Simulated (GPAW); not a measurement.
**Energy-loss spectra of CuI (Marshite) at finite momentum**

Aim: the loss function of CuI (Marshite) against energy and momentum transfer, as electron energy-loss or inelastic X-ray scattering sees it. The cell comes from an older database entry, whose edges can differ from later determinations, mostly by under a per cent.

Calculated with GPAW 26.7.0; DFT, PBE, plane-wave PAW (GPAW data sets), scalar-relativistic, RPA, finite momentum transfer.

The database entry behind the starting cell differs from later determinations by our own check (about 0.15 % long (mineral sample)), so it need not match the best structure at ambient conditions.

## (1) Starting point

Symmetry: F-43m, No. 216, cubic system. The conventional cell has a = 6.063 Å, b = 6.063 Å, c = 6.063 Å, α = 90.00°, β = 90.00°, γ = 90.00°. Nearest to I lie 4 Cu at 2.63 Å. Nearest to Cu lie 4 I at 2.63 Å. Farther neighbours and most contacts between anions are not listed.

Structure file:

```
I Cu
1.0
     0.00000    3.03150    3.03150
     3.03150    0.00000    3.03150
     3.03150    3.03150    0.00000
I Cu
1 1
Direct
  0.00000 0.00000 0.00000
  0.75000 0.75000 0.75000
```

## (2) Bands for the response

The response needs many more empty bands than the density does.

This step: DFT, PBE, plane-wave PAW (GPAW data sets), scalar-relativistic, bands at fixed density (GPAW 26.7.0).

Contents of nscf.py:

```python
from ase.dft.bandgap import bandgap
from gpaw import GPAW, FermiDirac

calc = GPAW('gs.gpw').fixed_density(kpts={'size': (10, 10, 10), 'gamma': True}, nbands=57, convergence={'bands': 51},
                                    occupations=FermiDirac(0.001), txt='nscf.txt')
print('gap (eV)', bandgap(calc, output=None)[0])
print('direct gap (eV)', bandgap(calc, direct=True, output=None)[0])
print('top band over the Fermi level (eV)', min(calc.get_eigenvalues(kpt=k)[50] for k in range(len(calc.get_ibz_k_points()))) - calc.get_fermi_level())
calc.write('full.gpw', mode='all')
```

Launch:

```console
$ OMP_NUM_THREADS=1 python nscf.py
```

Numbers of over 12 decimals in the logs are rounded to 6 here.

The program printed:

```text
Diagonalizing LCAO Hamiltonian
Converting LCAO to pw mode
convergence criteria:
- Maximum integral of absolute [eigenst]ate change: 4e-08 eV^2 / valence electron
maximum number of iterations: 150

SCF iterations
|iter     |      energy | eigst |  dens |
|iter:   1||             | +3.91 |       |
|iter:   2||             | +2.59 |       |
|iter:   3||             | +1.53 |       |
[...]
|iter:  13||             | -6.99 |       |
|iter:  14||             | -7.36 |       |
|iter:  15||             | -7.67c|       |
SCF steps: 15
  __  _  _
 | _ |_)|_||  |
 |__||  | ||/\| - 26.7.0

Versions:
  Python: 3.12.14
  ASE:    3.29.0
  Numpy:  2.5.5
  Scipy:  1.18.1
  Libxc:  7.0.0

Input parameters:
  mode=PW(ecut=500.0),
  convergence={'bands': 51},
  gpts=array([24, 24, 24]),
  kpts=MonkhorstPack(size=(10, 10, 10), gamma=True),
  maxiter=150,
  nbands=57,
  occupations=Occupations(name='fermi-dirac', width=0.001, fixmagmom=False),
  parallel={},
  xc=XC(name='PBE')

--- standard output ---
gap (eV) 1.137254
direct gap (eV) 1.137254
top band over the Fermi level (eV) 37.966100
```

The job ended after 4.3 min (1 thread of Intel Xeon at 2.50GHz (Skylake/Cascade Lake), shared host; peak memory 0.22 GiB).

Numbers from this step:

```
gap on the k-mesh      : 1.137 eV
direct gap on the mesh : 1.137 eV
```

## (3) Loss at finite momentum

At finite momentum transfer the loss function −Im 1/ε shows plasmons and single-particle transitions.

This step: DFT, PBE, plane-wave PAW (GPAW data sets), scalar-relativistic, RPA, finite momentum transfer (GPAW 26.7.0).

Contents of eels.py:

```python
import numpy as np
from gpaw.response.df import DielectricFunction

df = DielectricFunction('full.gpw', frequencies={'type': 'nonlinear', 'domega0': 0.03, 'omega2': 8},
                        ecut=50,
                        eta=0.15,
                        nbands=51,
                        txt='df.txt')
for i, q_c in enumerate([[0.1000000000, 0.0000000000, 0.0000000000], [0.2000000000, 0.0000000000, 0.0000000000], [0.3000000000, 0.0000000000, 0.0000000000], [0.4000000000, 0.0000000000, 0.0000000000]]):
    df.get_eels_spectrum(xc='RPA', q_c=np.array(q_c), filename=f'eels_{i}.csv')
```

Launch:

```console
$ OMP_NUM_THREADS=1 python eels.py
```

The program printed:

```text
Using integrator: PointIntegrator
NonLinearFrequencyDescriptor(from 0.000 to 59.487 eV, 487 points)
Nonperiodic BCs:  [False False False]
Using integrator: PointIntegrator
NonLinearFrequencyDescriptor(from 0.000 to 59.487 eV, 487 points)
Nonperiodic BCs:  [False False False]

Calculating chi0 body with:
    Ground state adapter containing:
    Number of spins: 1
    Number of kpoints: 1000
    Number of irreducible kpoints: 47
    Number of completely occupied states: 9
    Number of partially occupied states: 9

    Linear response parametrization:
    q_c: [0.1, 0.0, 0.0]
    Number of frequency points: 487
    Planewave cutoff: 50.0
    Number of bands: 51
    Number of planewaves: 55
    Broadening (eta): 0.15

Integrating chi0 body.

Symmetries of q_c:
    Direct symmetries (Uq -> q): 6
    Indirect symmetries (TUq -> q): 0
In total 6 allowed symmetries.

220 groups of equivalent kpoints. 78.0% reduction.

Integral kind: spectral function
```

The job ended after 4.6 min (1 thread; peak memory 0.3 GiB).

Read-outs, printed or worked out from the files:

```
centre of weight of the strongest loss peak in the window : 17.41 eV
```

The loss function −Im 1/ε(q,E) has structure finer than the step of the table below, so its rows give means over 1 eV, whole bins alone (the curve runs from 0 to 36 eV). Peaks (eV: height): q = 0.18 Å⁻¹ 14.5: 1.39, 16.2: 1.43, 18.2: 1.54; q = 0.36 Å⁻¹ 14.6: 1.29, 18.2: 1.47; q = 0.54 Å⁻¹ 14.5: 1.13, 19.2: 1.43; q = 0.72 Å⁻¹ 14.5: 0.896, 19.2: 1.33.

The momentum lies along (-0.58, 0.58, 0.58); sum at mesh points, not converged in k. The loss function −Im 1/ε(q,E) by energy loss; means over each step:

```tsv
energy loss (eV)	q = 0.18 Å⁻¹	q = 0.36 Å⁻¹	q = 0.54 Å⁻¹	q = 0.72 Å⁻¹
1	0.00367	0.00205	0.00150	0.00122
2	0.0222	0.0105	0.00434	0.00327
3	0.0548	0.0360	0.0187	0.0110
4	0.0768	0.0753	0.0606	0.0416
5	0.137	0.114	0.0941	0.0795
6	0.121	0.107	0.0962	0.0865
7	0.136	0.142	0.139	0.124
8	0.271	0.250	0.214	0.190
9	0.329	0.316	0.295	0.249
10	0.340	0.332	0.305	0.281
11	0.520	0.484	0.432	0.370
12	0.733	0.664	0.580	0.500
13	0.910	0.826	0.710	0.587
14	1.16	1.09	0.981	0.829
15	1.25	1.18	1.02	0.809
16	1.37	1.19	0.964	0.752
17	1.25	1.20	1.13	0.988
18	1.39	1.36	1.25	1.10
19	1.42	1.40	1.38	1.29
20	1.14	1.16	1.19	1.15
21	0.997	1.04	1.07	1.07
22	0.947	0.986	1.05	1.10
23	0.799	0.830	0.871	0.914
24	0.747	0.763	0.781	0.826
25	0.685	0.689	0.718	0.772
26	0.588	0.600	0.633	0.681
27	0.536	0.544	0.567	0.612
28	0.452	0.448	0.462	0.496
29	0.414	0.416	0.430	0.452
30	0.357	0.364	0.374	0.393
31	0.342	0.337	0.335	0.346
32	0.309	0.315	0.316	0.322
33	0.282	0.289	0.294	0.300
34	0.251	0.265	0.274	0.283
35	0.215	0.225	0.236	0.244
```

## (4) Outcome

```json
{
 "centre of weight of the strongest loss peak in the window (loss at finite momentum, q = 0.18 per Å)": "17.4 eV"
}
```

In words: At q = 0.18 Å⁻¹ the loss function has distinct maxima near 14.5 eV, 16.2 eV, 16.9 eV and 18.2 eV. Loss at finite momentum: the centre of weight of the main loss peak, taken over the points above half height, moves from 17.4 eV at q = 0.18 Å⁻¹ to 19.7 eV at 0.72 Å⁻¹. Heights and fine structure depend on the k-mesh and the broadening typed. Spin-orbit coupling is left out although heavy atoms are present. The window ends at 36 eV, and stronger loss can lie above it. Excitons are missing, and the PBE gap sets the onset of loss too low as a rule.

[Machine, clock and banner lines and Python warnings are left out of the logs.]

[Logs are printed without paths, hosts, clocks, repeated set-up lines and the standing remarks that a program may print on its own settings, such as how far it seeks lower states.]

[Hosts, paths, dates, database ids (printed as entryN), source tags and the programs' standing remarks are cut or masked in the printed files.]
